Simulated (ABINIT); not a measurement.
Planning a run of ABINIT 10.8.3 on MoSe2 (P6_3/mmc). The input:

```
acell 3*1.0 Angstrom
rprim 
  3.287999999975 0.000000000006 0.000000000000
  -1.643999999993 2.847491527619 0.000000000000
  0.000000000000 0.000000000000 12.900000000000
ntypat 2
znucl 42 34
natom 6
typat 1 1 2 2 2 2
xred 
  0.333333333333 0.666666666667 0.250000000000
  0.666666666667 0.333333333333 0.750000000000
  0.333333333333 0.666666666667 0.625000000000
  0.666666666667 0.333333333333 0.125000000000
  0.333333333333 0.666666666667 0.875000000000
  0.666666666667 0.333333333333 0.375000000000
pp_dirpath "pseudos"
pseudos "Mo.upf, Se.upf"
ecut 39
ngkpt 3 3 1
nshiftk 1
shiftk 0 0 0
kptopt 1
chksymbreak 0
istwfk *1
occopt 1
irdwfk 1
optdriver 3
nband 60
ecuteps 5.6
inclvkb 2
awtr 1
symchi 1
gwcomp 1
gwencomp 3
indata_prefix "in"
outdata_prefix "out"
tmpdata_prefix "tmp"
```

The database entry behind the starting cell has ideal inner coordinates that were not refined, so it need not match the best structure at ambient conditions.

```sh
OMP_NUM_THREADS=1 mpirun -n 8 abinit run.abi > log
```

Estimate wall time and host memory on 8 MPI ranks of Arm Neoverse V2, shared host.

It took 19 s; on shared hardware allow 9.6 s to 38 s. Peak host memory was 2.3 GiB.

[Paths, hosts, dates, memory and timing lines, banners, echoed tables and standing remarks are left out of the program output.]

[Logs are printed without paths, hosts, clocks, repeated set-up lines and the standing remarks that a program may print on its own settings, such as how far it seeks lower states.]

[Runs of the session that timed out or met a known fault of the program may be left out.]

[Hosts, paths, dates, database ids (printed as entryN), source tags and the programs' standing remarks are cut or masked in the printed files.]

[G0W0 gaps are taken among the corrected bands and points alone; a level outside them can change the order at an edge.]

[Where the unnamed code stands beside ABINIT at settings called matched, ABINIT's density can come from a denser mesh and the files from another edition; pairs whose starting gaps differed by over 0.03 eV were left out, so agreement reads better than it is.]
